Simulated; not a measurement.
## Charge state +1 of Rh_Zn in ZnO (P6_3mc)

Wanted: the geometry of Rh_Zn at charge +1 in ZnO (P6_3mc), and the states that it brings. We take a cell of 72 host atoms with 1 Zn taken out and 1 Rh put in.

Method: plane-wave PAW DFT, r2SCAN; relaxation and single points of a defect supercell at fixed charge in a uniform background.

### Step 1. Set-up

The cell holds 72 atoms: 35 Zn, 36 O and 1 Rh. Its edges and angles: a = 9.705 Å, b = 9.705 Å, c = 10.424 Å, α = 90.0°, β = 90.0°, γ = 120.0°. It derives from ZnO (space group P6_3mc). Nearest the centre at fractional (0.444, 0.556, 0.500): Rh38 at 0.00 Å, O11 at 1.97 Å, O43 at 1.97 Å, O35 at 1.97 Å, O40 at 1.98 Å, Zn13 at 3.21 Å, Zn9 at 3.21 Å, Zn41 at 3.21 Å. The cell carries charge +1.

Known beforehand: the electronic dielectric constant, (5.30, 5.30, 5.34), and the static one, (10.11, 10.11, 10.97), computed on the host (DFPT, PBEsol, on the r2SCAN cell), and a cell off the functional's own equilibrium shifts the ionic part.

The cell's shortest repeat is 9.7 Å.

The total moment is held at 4 μB.

### Step 2. Relaxation, r2SCAN

Random displacements of about 0.05 Å break the site symmetry at the start, so that the relaxation can reach a distorted minimum if there is one. Forces are taken at one point at (¼, ¼, ¼). The cell holds 1 electron fewer than the neutral one, with a uniform background that keeps it neutral on the whole. The moment is locked at 4 μB to get this spin state; other moments, where tried, are runs of their own.

Contents of qp1_M4.relax/input.yaml:

```yaml
crystal:
  lattice:
    - [9.70468608, 0.0, 0.0]
    - [-4.85234304, 8.40450468, 0.0]
    - [0.0, 0.0, 10.4244165]
  atoms:
    - { symbol: Zn, position: [0.22222222, 0.11111111, 0.25020876] }
    - { symbol: Zn, position: [0.11111111, 0.22222222, 0.00020876] }
    - { symbol: O, position: [0.22222222, 0.11111111, 0.43994624] }
    - { symbol: O, position: [0.11111111, 0.22222222, 0.18994624] }
    - { symbol: Zn, position: [0.22222222, 0.11111111, 0.75020876] }
    - { symbol: Zn, position: [0.11111111, 0.22222222, 0.50020876] }
    - { symbol: O, position: [0.22222222, 0.11111111, 0.93994624] }
    - { symbol: O, position: [0.11111111, 0.22222222, 0.68994624] }
    - { symbol: Zn, position: [0.22222222, 0.44444444, 0.25020876] }
    - { symbol: Zn, position: [0.11111111, 0.55555556, 0.00020876] }
    - { symbol: O, position: [0.22222222, 0.44444444, 0.43994624] }
    - { symbol: O, position: [0.11111111, 0.55555556, 0.18994624] }
    - { symbol: Zn, position: [0.22222222, 0.44444444, 0.75020876] }
    - { symbol: Zn, position: [0.11111111, 0.55555556, 0.50020876] }
    - { symbol: O, position: [0.22222222, 0.44444444, 0.93994624] }
    - { symbol: O, position: [0.11111111, 0.55555556, 0.68994624] }
    - { symbol: Zn, position: [0.22222222, 0.77777778, 0.25020876] }
    - { symbol: Zn, position: [0.11111111, 0.88888889, 0.00020876] }
    - { symbol: O, position: [0.22222222, 0.77777778, 0.43994624] }
    - { symbol: O, position: [0.11111111, 0.88888889, 0.18994624] }
    - { symbol: Zn, position: [0.22222222, 0.77777778, 0.75020876] }
    - { symbol: Zn, position: [0.11111111, 0.88888889, 0.50020876] }
    - { symbol: O, position: [0.22222222, 0.77777778, 0.93994624] }
    - { symbol: O, position: [0.11111111, 0.88888889, 0.68994624] }
    - { symbol: Zn, position: [0.55555556, 0.11111111, 0.25020876] }
    - { symbol: Zn, position: [0.44444444, 0.22222222, 0.00020876] }
    - { symbol: O, position: [0.55555556, 0.11111111, 0.43994624] }
    - { symbol: O, position: [0.44444444, 0.22222222, 0.18994624] }
    - { symbol: Zn, position: [0.55555556, 0.11111111, 0.75020876] }
    - { symbol: Zn, position: [0.44444444, 0.22222222, 0.50020876] }
    - { symbol: O, position: [0.55555556, 0.11111111, 0.93994624] }
    - { symbol: O, position: [0.44444444, 0.22222222, 0.68994624] }
    - { symbol: Zn, position: [0.55555556, 0.44444444, 0.25020876] }
    - { symbol: Zn, position: [0.44444444, 0.55555556, 0.00020876] }
    - { symbol: O, position: [0.55555556, 0.44444444, 0.43994624] }
    - { symbol: O, position: [0.44444444, 0.55555556, 0.18994624] }
    - { symbol: Zn, position: [0.55555556, 0.44444444, 0.75020876] }
    - { symbol: Rh, position: [0.44444444, 0.55555556, 0.50020876], spin: 4.0 }
    - { symbol: O, position: [0.55555556, 0.44444444, 0.93994624] }
    - { symbol: O, position: [0.44444444, 0.55555556, 0.68994624] }
    - { symbol: Zn, position: [0.55555556, 0.77777778, 0.25020876] }
    - { symbol: Zn, position: [0.44444444, 0.88888889, 0.00020876] }
    - { symbol: O, position: [0.55555556, 0.77777778, 0.43994624] }
    - { symbol: O, position: [0.44444444, 0.88888889, 0.18994624] }
    - { symbol: Zn, position: [0.55555556, 0.77777778, 0.75020876] }
    - { symbol: Zn, position: [0.44444444, 0.88888889, 0.50020876] }
    - { symbol: O, position: [0.55555556, 0.77777778, 0.93994624] }
    - { symbol: O, position: [0.44444444, 0.88888889, 0.68994624] }
    - { symbol: Zn, position: [0.88888889, 0.11111111, 0.25020876] }
    - { symbol: Zn, position: [0.77777778, 0.22222222, 0.00020876] }
    - { symbol: O, position: [0.88888889, 0.11111111, 0.43994624] }
    - { symbol: O, position: [0.77777778, 0.22222222, 0.18994624] }
    - { symbol: Zn, position: [0.88888889, 0.11111111, 0.75020876] }
    - { symbol: Zn, position: [0.77777778, 0.22222222, 0.50020876] }
    - { symbol: O, position: [0.88888889, 0.11111111, 0.93994624] }
    - { symbol: O, position: [0.77777778, 0.22222222, 0.68994624] }
    - { symbol: Zn, position: [0.88888889, 0.44444444, 0.25020876] }
    - { symbol: Zn, position: [0.77777778, 0.55555556, 0.00020876] }
    - { symbol: O, position: [0.88888889, 0.44444444, 0.43994624] }
    - { symbol: O, position: [0.77777778, 0.55555556, 0.18994624] }
    - { symbol: Zn, position: [0.88888889, 0.44444444, 0.75020876] }
    - { symbol: Zn, position: [0.77777778, 0.55555556, 0.50020876] }
    - { symbol: O, position: [0.88888889, 0.44444444, 0.93994624] }
    - { symbol: O, position: [0.77777778, 0.55555556, 0.68994624] }
    - { symbol: Zn, position: [0.88888889, 0.77777778, 0.25020876] }
    - { symbol: Zn, position: [0.77777778, 0.88888889, 0.00020876] }
    - { symbol: O, position: [0.88888889, 0.77777778, 0.43994624] }
    - { symbol: O, position: [0.77777778, 0.88888889, 0.18994624] }
    - { symbol: Zn, position: [0.88888889, 0.77777778, 0.75020876] }
    - { symbol: Zn, position: [0.77777778, 0.88888889, 0.50020876] }
    - { symbol: O, position: [0.88888889, 0.77777778, 0.93994624] }
    - { symbol: O, position: [0.77777778, 0.88888889, 0.68994624] }
  host:
    repeats: [3, 3, 2]
    atoms:
      - { symbol: Zn, position: [0.66666667, 0.33333333, 0.50041751] }
      - { symbol: Zn, position: [0.33333333, 0.66666667, 0.00041751] }
      - { symbol: O, position: [0.66666667, 0.33333333, 0.87989249] }
      - { symbol: O, position: [0.33333333, 0.66666667, 0.37989249] }
total_charge: 1
basis:
  ecutwfc: 500
  xc_grid: 2
hamiltonian:
  xc: r2scan
  pseudopotentials: { kind: paw, paw: { folder: soft_1 } }
kpoints:
  mp_grid: { grid: [1, 1, 1], shift: [0.25, 0.25, 0.25] }
magnetization:
  spin_polarized: true
  initial_magnetization: 4
  spin_locking: { lock_magnetization: hard }
scf:
  occupations: { method: fixed }
  max_iter: 100
output:
  forces: true
  charged_corrections:
    epsilon: [5.3, 5.3, 5.34]
    static_epsilon: [10.11, 10.11, 10.97]
    defect_position: [0.444444, 0.555556, 0.500209]
relax:
  f_tol: 0.02
  max_steps: 80
  random_displacement: { amplitude: 0.05, seed: 9508 }
checkpoint:
  write: "../qp1_M4.relax.run"
  compress: false
  write_wavefunctions: true
  write_every: 100000
```

The run is started by

```console
$ dft run input.yaml --threads 32 --pin off --max-ram 56524MiB --backend cuda --events-out ev --progress --plain --runs-dir out --max-vram 78GiB
```

Output:

```text
Warning: This run holds its total moment fixed (magnetization.spin_locking.lock_magnetization: hard) and mixes its density by anderson or broyden (scf.mixing.algorithm, typed or taken by auto). Slabs  [...]
Engine: dft, aarch64-unknown-linux-gnu
[...]
Pseudopotential: Zn, paw, valence charge 12, recommended cutoff 500 eV (meta_gga), soft_1/Zn.paw
Pseudopotential: O, paw, valence charge 6, recommended cutoff 500 eV (meta_gga), soft_1/O.paw
Pseudopotential: Rh, paw, valence charge 17, recommended cutoff 500 eV (meta_gga), soft_1/Rh.paw
Functional definition: r2SCAN
[...]
Crystal: 72 atoms, lattice volume = 850.248 Å³
Basis set: ecut = 500 eV, 21561 PW (Γ), exchange–correlation on 144×144×160 points (8 copies of the dense FFT grid, shifted against one another)
Bands: 400, of which v1, the nominal top of the filled ones, is band 326 counted from 1 (325 counted from 0)
[...]
Functional: x = r2scan, c = r2scan; τ floored in thin density (d = 2e-4 eV/Å³)
SCF iter   1: F=—  HF=-143345.484492 eV  |F-HF|=—  |Δ(HF+E_count)|=         —  Δρ=8.80e-2 (↑8.80e-2 ↓6.90e-2)  dr2=2.57e2  dr2_τ=1.62e0  dr2_m=3.62e0  M=4.000 μB ∫|m|=4.314 μB  β_m=1.20  ethr=3.10e-3  [...]
[...]
spin=Collinear: Resta preconditioning applied to the charge; magnetization (m = ρ↑ − ρ↓) channel mixes plain (no charge-response kernel on spin).
SCF iter   2: F=—  HF=-143312.689260 eV  |F-HF|=—  |Δ(HF+E_count)|=    3.28e1  Δρ=4.12e-2 (↑4.12e-2 ↓3.84e-2)  dr2=2.89e1  dr2_τ=1.29e0  dr2_m=1.91e0  M=4.000 μB ∫|m|=4.180 μB  β_m=1.20  ethr=3.10e-3  [...]
[...]
SCF 1 converged in 18 iterations: F = -143309.773279 eV  dr2 = 7.58e-6
[...]
SCF 2 converged in 8 iterations: F = -143310.956894 eV  dr2 = 7.69e-5
[...]
SCF 7 converged in 12 iterations: F = -143311.482445 eV  dr2 = 3.35e-8
[...]
SCF 9 converged in 2 iterations: F = -143311.482521 eV  dr2 = 8.79e-8
[...]
```

The job ended after 17 s (1 × NVIDIA GB200 with 32 threads of Arm Neoverse V2, shared host; peak memory 2.4 GiB).

Step by step:

```
step  energy less that of the first step (eV)  largest force component (eV/Å)
   1                                   0.0000                          1.6438
   2                                  -1.1836                          0.6915
   3                                  -1.4981                          0.5965
   4                                  -1.6998                          0.1396
   5                                  -1.6852                          0.1955
   6                                  -1.7066                          0.0584
   7                                  -1.7092                          0.0206
   8                                  -1.7092                          0.0129
```

Relaxation step 5 was tried and not accepted.

The atoms that moved most (Å, from the sites as typed, ahead of the random displacement, the mean shift of all atoms taken out):

```
atom      dx      dy      dz  length
 O35   0.082  -0.047  -0.001   0.094
Zn37   0.065  -0.037   0.055   0.093
 O43  -0.036   0.065  -0.044   0.087
 O11  -0.075  -0.002  -0.043   0.086
 O40   0.028  -0.016   0.080   0.086
Zn41   0.000   0.020  -0.071   0.074
 Zn9  -0.017  -0.011  -0.071   0.074
Zn14  -0.051   0.029   0.017   0.061
```

The largest force component ends at 0.0129 eV/Å, within the tolerance of 0.02 eV/Å. The energy fell by 1.71 eV, counted from the randomly displaced start.

Neighbours of Rh38 at the end:

```
atom  distance (Å)
 O35         2.042
 O11         2.052
 O43         2.053
 O40         2.066
 O36         3.196
Zn33         3.247
 Zn6         3.265
Zn70         3.265
Zn13         3.268
Zn45         3.269
Zn30         3.271
Zn62         3.272
 Zn9         3.274
Zn41         3.275
Zn37         3.291
Zn14         3.300
```

### Step 3. Single point

Defect states can disperse in a cell of this size, so the energy is taken again at a 2×2×2 shifted mesh, on the relaxed structure. This run also reports how far each state near the gap is spread, and the spin density at the nuclei.

The sampling is now a 2×2×2 shifted mesh.

Contents of qp1_M4.point/input.yaml:

```yaml
crystal:
  checkpoint: "../qp1_M4.relax.run"
  host: checkpoint
total_charge: 1
basis:
  ecutwfc: 500
  xc_grid: 2
hamiltonian:
  xc: r2scan
  pseudopotentials: { kind: paw, paw: { folder: soft_1 } }
kpoints:
  mp_grid: { grid: [2, 2, 2], shift: [0.5, 0.5, 0.5] }
magnetization:
  spin_polarized: true
  initial_magnetization: 4
  spin_locking: { lock_magnetization: hard }
scf:
  occupations: { method: fermi_dirac, width: 0.01 }
  max_iter: 100
output:
  forces: true
  eigenvalues: true
  charged_corrections:
    epsilon: [5.3, 5.3, 5.34]
    static_epsilon: [10.11, 10.11, 10.97]
    defect_position: [0.444444, 0.555556, 0.500209]
  eigenstates: { localisation: true }
  populations: true
  efg: {}
checkpoint:
  read: "../qp1_M4.relax.run"
  write: "../qp1_M4.point.run"
  compress: false
  write_wavefunctions: false
  write_every: 100000
```

Output:

```text
[...]
crystal.checkpoint: the structure is that of <dir>, a `relax` run, at its step 8: its result, under r2scan at a charge of 1 e; 72 atoms read, 1 with a starting moment; crystal.structure_sha256 for thi [...]
Rh: output.efg is read without spin–orbit coupling, which moves field gradients at and beside such atoms by some per cent and up to a factor of two; PAW files take it under magnetization.noncollinear  [...]
[...]
Crystal: 72 atoms, lattice volume = 850.248 Å³
Basis set: ecut = 500 eV, 21561 PW (Γ), exchange–correlation on 144×144×160 points (8 copies of the dense FFT grid, shifted against one another)
Bands: 400, of which v1, the nominal top of the filled ones, is band 326 counted from 1 (325 counted from 0)
[...]
k-points: 4 of 8 (time reversal used)
[...]
SCF 1 converged in 13 iterations: F = -143310.956065 eV  dr2 = 1.79e-8
[...]
SCF converged after 13 iterations
[...]
--- Löwdin populations: 72 sites ---
[...]
spilling = 0.008965 (of n_electrons = 652.000000)
[...]
```

It took 9.1 s on 1 × NVIDIA GB200 with 32 threads; peak memory 2.8 GiB.

Under r2SCAN at a 2×2×2 shifted mesh the largest force component on this structure is 0.04 eV/Å.

From eigenstates.tsv, first k-point; energies on the run's zero. The participation number counts the atoms that a state is spread over, of 72; bands count from 0.

```
spin  band  energy (eV)  occupation  participation  largest share on  share
down   318        6.671        1.00           50.7               O23   0.04
down   319        6.690        1.00           49.8               O27   0.03
down   320        6.710        1.00           50.8               O39   0.05
down   321        6.822        1.00           56.8               O24   0.03
down   322        6.911        1.00           50.7               O71   0.04
down   323        7.196        1.00            3.3              Rh38   0.53
down   324        7.667        0.00            2.5              Rh38   0.62
down   325        8.797        0.00            2.7              Rh38   0.59
down   326        8.905        0.00            2.6              Rh38   0.60
down   327        9.249        0.00            2.4              Rh38   0.64
down   328        9.779        0.00           69.9              Rh38   0.03
  up   322        6.704        1.00           49.2               O23   0.03
  up   323        6.795        1.00           50.8              Rh38   0.06
  up   324        6.853        1.00           40.0              Rh38   0.08
  up   325        6.926        1.00            8.7              Rh38   0.29
  up   326        6.997        1.00           10.5              Rh38   0.25
  up   327        7.054        1.00           12.5              Rh38   0.22
  up   328        9.709        0.00           70.7              Rh38   0.02
  up   329       10.552        0.00           57.3              Rh38   0.03
  up   330       10.623        0.00           59.3              Zn29   0.03
  up   331       10.876        0.00           69.8               O36   0.02
  up   332       11.480        0.00           56.4               O36   0.03
```

Under r2SCAN at the first k-point of a 2×2×2 shifted mesh, the highest filled state is spin down, spread over 3 of 72 atoms, and the lowest empty one, 0.47 eV above it, is spin down, spread over 2 of 72 atoms.

The largest moments in the atoms' spheres: Rh38 2.10, O35 0.27, O11 0.26, O43 0.26, O40 0.25, O51 0.02 μB.

Contact couplings A = (2/3) μ0 ge μB gN μN ρs / (2S h), for each element's most abundant magnetic isotope:

```
atom  isotope  distance from the centre (Å)  contact spin density (e/Å³)  A (MHz)
Rh38    103Rh                          0.01                        -10.6     55.4
 O40      17O                          2.06                        0.988    -22.2
 O11      17O                          2.05                        0.979    -22.0
 O43      17O                          2.05                        0.979    -22.0
 O35      17O                          2.05                        0.967    -21.7
 O51      17O                          4.99                       0.0962     -2.2
 O59      17O                          4.98                       0.0839     -1.9
 O27      17O                          4.98                       0.0838     -1.9
 O39      17O                          4.98                       0.0504     -1.1
Zn41     67Zn                          3.28                       -0.106     -1.1
```

From the caveats of place-levels on the r2SCAN run of this state at a 2×2×2 shifted mesh, each cut to its opening words:

- charge +1 (4 μB): its displacements don't fall off away from the defect: farther atoms stand 0.013 Å off the host's places
- charge +1 (4 μB): flagged: stability check not made

### Step 4. Outcome

```yaml
charge: +1
total_moment: 4.00 μB, locked in the input
energy_over_the_lowest_state_of_this_charge_uncorrected: 0.11 eV
energy_gained_in_the_first_finished_relaxation_of_this_state_as_set_up: 1.71 eV, from the randomly displaced start
largest_displacement_from_the_ideal_sites: 0.09 Å
neighbours_of_rh38: O 2.04, O 2.05, O 2.05, O 2.07, O 3.20, Zn 3.25, Zn 3.26, Zn 3.27, Zn 3.27, Zn 3.27, Zn 3.27, Zn 3.27, Zn 3.27, Zn 3.28 Å
correction_by_place_levels_image_charge_and_alignment_r2scan: 0.39 eV
move_of_rh38_off_its_site: 0.02 Å
highest_filled_state_at_the_first_k_point: spin down, spread over 3 of 72 atoms
lowest_empty_state_at_the_first_k_point: 0.47 eV above it, spin down, spread over 2 of 72 atoms
largest_moment_in_an_atom_s_sphere: 2.10 μB on Rh38
largest_contact_hyperfine_coupling: 55 MHz (103Rh, Rh38)
```

In words: At charge +1 the cell relaxes by 1.71 eV from its start (a figure that depends in part on that start) in its first finished relaxation; after the last one (r2SCAN) atoms stand up to 0.09 Å from the ideal sites; at the first k-point the highest filled state is spread over 3 of 72 atoms and the lowest empty one lies 0.47 eV above it. place-levels (r2SCAN) holds charge +1 at 2 μB (lowest), 4 μB (0.11 eV over the lowest) and 0 μB (0.46 eV over the lowest), and puts (+2/+1) at 0.15 eV and (+1/0) at 0.50 eV above the valence top, with a gap of 1.23 eV. Another run of this charge, with another spin or start, lies 0.11 eV lower under r2SCAN at a 2×2×2 shifted mesh, a margin that sampling or further relaxation can turn. The energy fell by 1.709 eV from the randomly displaced start; against the sites as typed, O35 ends farthest off, by 0.09 Å, once the mean shift is taken out. What this leaves open: r2SCAN makes the gap too small and tends to spread out bound carriers; spin–orbit coupling, which can matter with heavy atoms, is left out.

[Logs are printed without paths, hosts, clocks, repeated set-up lines and the standing remarks that a program may print on its own settings, such as how far it seeks lower states.]

[Hosts, paths, dates, database ids (printed as entryN), source tags and the programs' standing remarks are cut or masked in the printed files.]

[A defect's name tells the site on which it was built; relaxed atoms can leave that site.]

[For some hosts the program warned that the k-mesh of the response run may be too coarse for force constants and the static dielectric constant; such warnings are not shown here.]
